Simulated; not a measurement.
## CsI: converging an optical spectrum

Aim: the cheapest settings that give the static response of CsI within 1 % of the best run.

Method: DFT, PBE, plane-wave PAW, default files, scalar-relativistic, independent-particle optical response without local fields.

## Step 1: Set-up

It takes space group Pm-3m (No. 221, cubic). The conventional cell has a = 4.567 Å, b = 4.567 Å, c = 4.567 Å, α = 90.00°, β = 90.00°, γ = 90.00°. Cs has 8 I at 3.95 Å nearest. I has 8 Cs at 3.95 Å nearest. Farther neighbours and most contacts between anions are not listed.

## Step 2: Ground state and bands

First the ground state: is it a metal or has it a gap?

The input, input.yaml:

```yaml
crystal:
  lattice:
    - [4.5667, 0.0, 0.0]
    - [0.0, 4.5667, 0.0]
    - [0.0, 0.0, 4.5667]
  atoms:
    - { symbol: Cs, position: [0.0, 0.0, 0.0] }
    - { symbol: I, position: [0.5, 0.5, 0.5] }
kpoints:
  mp_grid: { grid: [5, 5, 5] }
  band_path:
    path:
      - [[0.0, 0.0, 0.0], [0.0, 0.5, 0.0], [0.5, 0.5, 0.0], [0.0, 0.0, 0.0], [0.5, 0.5, 0.5], [0.0, 0.5, 0.0]]
      - [[0.5, 0.5, 0.0], [0.5, 0.5, 0.5]]
    npoints: 8
scf:
  occupations: { method: fermi_dirac, width: 0.05 }
  n_extra_bands: 6
hamiltonian:
  xc: pbe
  pseudopotentials: { kind: paw }
output:
  forces: true
  stress: true
  populations: true
  write_bands: true
```

Command:

```console
$ dft run input.yaml --threads 4 --pin off --max-ram 8192MiB --backend cpu --events-out ev --progress --plain --runs-dir out
```

The log of the run:

```text
[...]
Crystal: 2 atoms, lattice volume = 95.237 Å³
Basis set: ecut = 420 eV, 1863 PW (Γ), exchange–correlation on 64×64×64 points (8 copies of the dense FFT grid, shifted against one another)
Bands: 19, of which v1, the nominal top of the filled ones, is band 13 counted from 1 (12 counted from 0)
[...]
Space group: Pm-3m (ITA 221), of the structure as read, at distance tolerance 4.6e-5 Å
k-points: 10 of 125
[...]
preconditioner: auto → Resta (q_TF=auto, 2.197 Å⁻¹)  ε∞=2.5  [insulator: Δε(μ)=3.943 eV  Ē_g=11.466 eV  σ=0.050 eV  W_gap=1.00  n_scr=18 (ndim 8)  ℏωp=14.2 eV  f_vac=0.025  D(μ)=0.00/eV (n_scr^D=0)  ε∞_Penn≈2.5]
[...]
SCF 1 converged in 6 iterations: F = -13186.738789 eV  dr2 = 1.38e-8
[...]
SCF converged after 6 iterations
Free energy (F): -13186.738789 eV
[...]
Fermi energy:    5.979176 eV
[...]
```

The job ended after 1.3 s (4 threads of Arm Neoverse V1, shared host; peak memory 0.3 GiB).

There is a gap, 3.89 eV on the path, so no carriers' term is needed. The cell is left with a pressure of 0.8 GPa, as it stands unrelaxed at this level.

## Step 3: Spectrum

With the density converged, the vertical transitions are summed over the zone.

input.yaml, the sections that differ from step 2:

```yaml
kpoints:
  mp_grid: { grid: [5, 5, 5] }
scf:
  occupations: { method: fixed }
output:
  optics:
    e_range: [0, 15]
    de: 0.05
    sigma: 0.15
    nscf_kmesh: { grid: [8, 8, 8] }
    bands: { spectra_wanted_up_to: 15 }
# crystal, hamiltonian: as in step 2
```

The log of the run:

```text
[...]
Crystal: 2 atoms, lattice volume = 95.237 Å³
Basis set: ecut = 420 eV, 1863 PW (Γ)
Bands: 17, of which v1, the nominal top of the filled ones, is band 13 counted from 1 (12 counted from 0)
[...]
k-points: 10 of 125
[...]
SCF 1 converged in 9 iterations: F = -13186.738783 eV  dr2 = 2.28e-12
[...]
SCF converged after 9 iterations
Free energy (F): -13186.738783 eV
[...]
Fermi energy:    3.937643 eV
[...]
(head of the table of spectra)
# eps_inf(xx yy zz) = 3.725919 3.725919 3.725919
# eps_inf_bands = all
# eps_inf_summed_bands(xx yy zz) = 3.685551 3.685551 3.685551
# eps_inf_completed(xx yy zz) = 3.725919 3.725919 3.725919
# k_sum = mesh_cells
# eps2_relative_error = 0.0007
# eps_inf_relative_error = 0.0043
# f_sum_n_eff(xx yy zz) = 17.613605 17.613605 17.613605 of n_electrons = 26.000000
# f_sum_n_eff_momentum_only(xx yy zz) = 14.231963 14.231963 14.231963
# n_bands = 43
# n_bands_set_by = photon_energy
# valid_up_to_ev = 20.731535
# evaluated_top_ev = 66.350000
# all_electron_strengths = true
# band_completion = completed
# lanczos_steps = 5
# wanted_up_to_ev = 15.000000
# change_inside_cells = 0.0001 (estimated)
```

Wall time 12 s (4 threads); peak memory 0.79 GiB.

The Im ε, any direction has structure finer than the step of the table below, so its rows give means over 0.5 eV, whole bins alone (the curve runs from 0 to 15 eV). Peaks (eV: height): 5.60: 7.32, 7.40: 6.61, 12.15: 3.07.

The Im ε, any direction by photon energy; means over each step:

```tsv
photon energy (eV)	Im ε, any direction
3.5	2.1e-4
4.0	0.193
4.5	1.13
5.0	2.59
5.5	6.32
6.0	6.41
6.5	5.19
7.0	4.46
7.5	5.67
8.0	2.57
8.5	1.54
9.0	1.16
9.5	1.29
10.0	1.41
10.5	1.82
11.0	1.70
11.5	1.88
12.0	2.71
12.5	2.50
13.0	2.61
13.5	2.68
14.0	2.18
14.5	2.47
```

## Step 4: K-mesh of the sum at mesh points

A plain sum over mesh points converges slowly, because sharp features of the joint density of states are sampled at few places.

Edit input.yaml of step 3 so:

```diff
@@ -20,3 +20,4 @@
     sigma: 0.15
-    nscf_kmesh: { grid: [8, 8, 8] }
+    nscf_kmesh: { grid: [3, 3, 3] }
+    kdotp_interpolation: "off"
     bands: { spectra_wanted_up_to: 15 }
```

The other runs of the series differ from it in this setting alone.

```tsv
k-mesh of the sum at mesh points	electronic dielectric constant ε∞, mean over x, y and z (by symmetry where fewer were run)	against the last (%)	curve against the last (%)	time	memory (GiB)
3×3×3	3.905	+4.82	49.3	1.8 s	0.29
4×4×4	3.777	+1.36	35.7	2.3 s	0.3
5×5×5	3.74	+0.38	28.1	2.4 s	0.3
7×7×7	3.727	+0.03	15.4	3.2 s	0.34
10×10×10	3.726	+0.00	8.7	6.1 s	0.47
13×13×13	3.726	+0.00	0.0	8.7 s	0.57
```

The curve's departure is the area between Im ε of a run and of the last, over the area under the last, as far as both reach. Times are for 4 threads of Arm Neoverse V1, shared host.

The Im ε has structure finer than the step of the table below, so its rows give means over 0.5 eV, whole bins alone (the curve runs from 0 to 15 eV). Peaks (eV: height): 3×3×3 4.00: 3.38, 5.45: 17.7, 6.50: 10.7, 7.15: 6.88, 11.80: 5.57, 14.85: 5.81; 7×7×7 5.50: 7.91, 5.95: 8.31, 6.65: 5.77, 7.50: 7.26, 9.45: 2.03, 12.20: 3.02, 12.95: 3.40; 13×13×13 5.65: 7.32, 7.35: 6.37, 12.15: 3.01.

The runs together. The Im ε by photon energy; means over each step:

```tsv
photon energy (eV)	3×3×3	7×7×7	13×13×13
3.0	0	0	0
3.5	0.0340	0.00267	4.4e-4
4.0	2.14	0.198	0.194
4.5	0.656	1.18	1.18
5.0	2.16	2.46	2.55
5.5	10.6	6.11	6.32
6.0	3.31	7.17	6.46
6.5	5.81	4.76	5.18
7.0	3.49	4.39	4.48
7.5	4.77	5.93	5.63
8.0	4.26	2.49	2.53
8.5	1.67	1.26	1.61
9.0	1.01	1.21	1.13
9.5	0.300	1.52	1.26
10.0	1.52	1.35	1.48
10.5	1.07	1.63	1.77
11.0	2.27	1.91	1.71
11.5	3.07	1.79	1.88
12.0	3.26	2.74	2.70
12.5	1.39	2.31	2.54
13.0	2.19	2.78	2.61
13.5	2.38	2.68	2.66
14.0	1.96	2.17	2.17
14.5	2.92	2.51	2.48
```

From 5×5×5 on, the result stays within 1 % of the last run, at 27 % of its time. The curve still moves by 9 % between the last two runs.

## Step 5: K-mesh with k·p interpolation

Interpolation inside the mesh's cells should converge on much coarser meshes.

Edit input.yaml of step 4 so:

```diff
@@ -20,4 +20,3 @@
     sigma: 0.15
-    nscf_kmesh: { grid: [3, 3, 3] }
-    kdotp_interpolation: "off"
+    nscf_kmesh: { grid: [4, 4, 4] }
     bands: { spectra_wanted_up_to: 15 }
```

The other runs of the series differ from it in this setting alone.

```tsv
k-mesh with k·p interpolation	electronic dielectric constant ε∞, mean over x, y and z (by symmetry where fewer were run)	against the last (%)	main peak (eV)	curve against the last (%)	time	memory (GiB)
4×4×4	3.726	+0.01	5.62	0.1	5.5 s	0.56
6×6×6	3.726	+0.00	5.62	0.1	9.1 s	0.62
8×8×8	3.726	+0.00	5.62	0.0	12 s	0.79
10×10×10	3.726	+0.00	5.62	0.0	17 s	0.96
```

Times are for 4 threads of Arm Neoverse V1, shared host.

The Im ε has structure finer than the step of the table below, so its rows give means over 0.5 eV, whole bins alone (the curve runs from 0 to 15 eV). Peaks (eV: height): 4×4×4 5.60: 7.31, 7.40: 6.62, 12.15: 3.08; 8×8×8 5.60: 7.32, 7.40: 6.61, 12.15: 3.07; 10×10×10 5.60: 7.32, 7.40: 6.61, 12.15: 3.07.

The runs together. Im ε against photon energy; means over each step:

```tsv
photon energy (eV)	4×4×4	8×8×8	10×10×10
3.5	2.0e-4	2.1e-4	2.0e-4
4.0	0.193	0.193	0.193
4.5	1.13	1.13	1.13
5.0	2.59	2.59	2.59
5.5	6.32	6.32	6.32
6.0	6.41	6.41	6.41
6.5	5.19	5.19	5.19
7.0	4.46	4.46	4.46
7.5	5.67	5.67	5.67
8.0	2.58	2.57	2.57
8.5	1.54	1.54	1.54
9.0	1.17	1.16	1.16
9.5	1.30	1.29	1.29
10.0	1.41	1.41	1.41
10.5	1.82	1.82	1.82
11.0	1.70	1.70	1.70
11.5	1.88	1.88	1.88
12.0	2.72	2.71	2.71
12.5	2.50	2.50	2.50
13.0	2.61	2.61	2.61
13.5	2.68	2.68	2.68
14.0	2.19	2.18	2.18
14.5	2.47	2.47	2.47
```

Even the cheapest run, 4×4×4, lies within 1 % of the last. The whole curve is within 5 % from 4×4×4 on.

## Step 6: Number of bands

Each empty band adds transitions at higher energy and a little to the static response.

Edit input.yaml of step 5 so:

```diff
@@ -20,3 +20,3 @@
     sigma: 0.15
-    nscf_kmesh: { grid: [4, 4, 4] }
-    bands: { spectra_wanted_up_to: 15 }
+    nscf_kmesh: { grid: [8, 8, 8] }
+    bands: { spectra_wanted_up_to: 6 }
```

The other runs of the series differ from it in this setting alone.

```tsv
number of bands	ε∞ from the summed bands alone	against the last (%)	main peak (eV)	time	memory (GiB)
24 bands	3.575	-3.98	5.62	7.7 s	0.56
32 bands	3.649	-1.97	5.62	10 s	0.69
43 bands	3.686	-1.00	5.62	12 s	0.79
70 bands	3.715	-0.21	5.62	16 s	0.94
103 bands	3.723	+0.00	5.62	23 s	1.2
```

Times are for 4 threads of Arm Neoverse V1, shared host.

The runs together. Table of Im ε by photon energy; read off at these points:

```tsv
photon energy (eV)	24 bands	43 bands = 103 bands
3.6	2.5e-5	2.5e-5
3.8	0.00796	0.00794
4.0	0.145	0.145
4.2	0.462	0.463
4.4	0.955	0.956
4.6	1.35	1.35
4.8	1.66	1.66
5.0	2.42	2.42
5.2	3.82	3.82
5.4	5.74	5.74
5.6	7.31	7.32
5.8	6.80	6.80
6.0	6.56	6.56
6.2	5.81	5.81
6.4	5.45	5.44
6.6	5.21	5.21
```

From 43 bands on, the result stays within 1 % of the last run, at 53 % of its time. With the program's estimate for the higher bands added, the runs give 3.726 to 3.727, so the estimate removes most of this error.

## Step 7: Basis size

The basis has to describe filled and empty states alike.

Edit input.yaml of step 6 so:

```diff
@@ -15,2 +15,4 @@
   pseudopotentials: { kind: paw }
+basis:
+  ecutwfc: 230.0
 output:
@@ -21,2 +23,2 @@
     nscf_kmesh: { grid: [8, 8, 8] }
-    bands: { spectra_wanted_up_to: 6 }
+    bands: { spectra_wanted_up_to: 15 }
```

The other runs of the series differ from it in this setting alone.

```tsv
basis size	electronic dielectric constant ε∞, mean over x, y and z (by symmetry where fewer were run)	against the last (%)	main peak (eV)	curve against the last (%)	time	memory (GiB)
230 eV	3.711	-0.39	5.62	1.0	6.8 s	0.71
290 eV	3.725	-0.03	5.62	0.2	8.4 s	0.74
360 eV	3.726	-0.01	5.62	0.0	10 s	0.76
420 eV	3.726	-0.00	5.62	0.0	12 s	0.79
520 eV	3.726	-0.00	5.62	0.0	15 s	0.86
670 eV	3.726	+0.00	5.62	0.0	20 s	0.97
```

Times are for 4 threads of Arm Neoverse V1, shared host.

Even the cheapest run, 230 eV, lies within 1 % of the last. The whole curve is within 5 % from 230 eV on.

## Step 8: K-mesh of the static perturbation run

This series holds local fields and the functional's kernel, unlike the sums above. Perturbation theory needs no empty bands, but the field response converges with the mesh more slowly than the energy.

input.yaml, the sections that differ from step 7:

```yaml
kpoints:
  mp_grid: { grid: [3, 3, 3] }
dielectric:
  field_mesh: kpoints
# crystal, scf, hamiltonian: as in step 7
# basis: removed
# output: removed
```

The other runs of the series differ from it in this setting alone.

```tsv
k-mesh of the static perturbation run	electronic dielectric constant ε∞, mean over x, y and z (by symmetry where fewer were run)	against the last (%)	time	memory (GiB)
3×3×3	3.281	-1.99	1.4 s	0.33
4×4×4	3.327	-0.60	2.6 s	0.39
5×5×5	3.341	-0.18	2.8 s	0.39
7×7×7	3.347	+0.00	5.7 s	0.49
```

Times are for 4 threads of Arm Neoverse V1, shared host.

From 4×4×4 on, the result stays within 1 % of the last run, at 45 % of its time.

## Step 9: Results

| Property | Result |
| --- | --- |
| k-mesh of the sum at mesh points | 5×5×5 (3.740, 2.4 s) |
| k-mesh with k·p interpolation | 4×4×4 (3.726, 5.5 s) |
| number of bands | 43 bands (3.686, 12 s) |
| basis size | 230 eV (3.711, 6.8 s) |
| k-mesh of the static perturbation run | 4×4×4 (3.327, 2.6 s) |

What this shows: Settings that hold the static response within 1 %: k-mesh of the sum at mesh points: 5×5×5; number of bands (summed bands alone): 43 bands; k-mesh of the static perturbation run: 4×4×4; basis size: 230 eV; k-mesh with k·p interpolation: 4×4×4. The static response is most sensitive to the k-mesh of the sum at mesh points, where the cheapest run is off by 4.8 %. For the whole curve within 5 %: k-mesh with k·p interpolation: 4×4×4; basis size: 230 eV. Converging each setting alone doesn't prove that they hold together. Convergence concerns the numerics only. In the base spectrum excitons and phonon-assisted transitions are missing, and so are local fields; PBE gaps are as a rule too small, which pulls the onset down and ε∞ up. In the base run ε includes the program's bounded estimate of what the bands above those summed add. Spin-orbit coupling is left out although heavy atoms are present.

[Logs are printed without paths, hosts, clocks, repeated set-up lines and the standing remarks that a program may print on its own settings, such as how far it seeks lower states.]

[Hosts, paths, dates, database ids (printed as entryN), source tags and the programs' standing remarks are cut or masked in the printed files.]
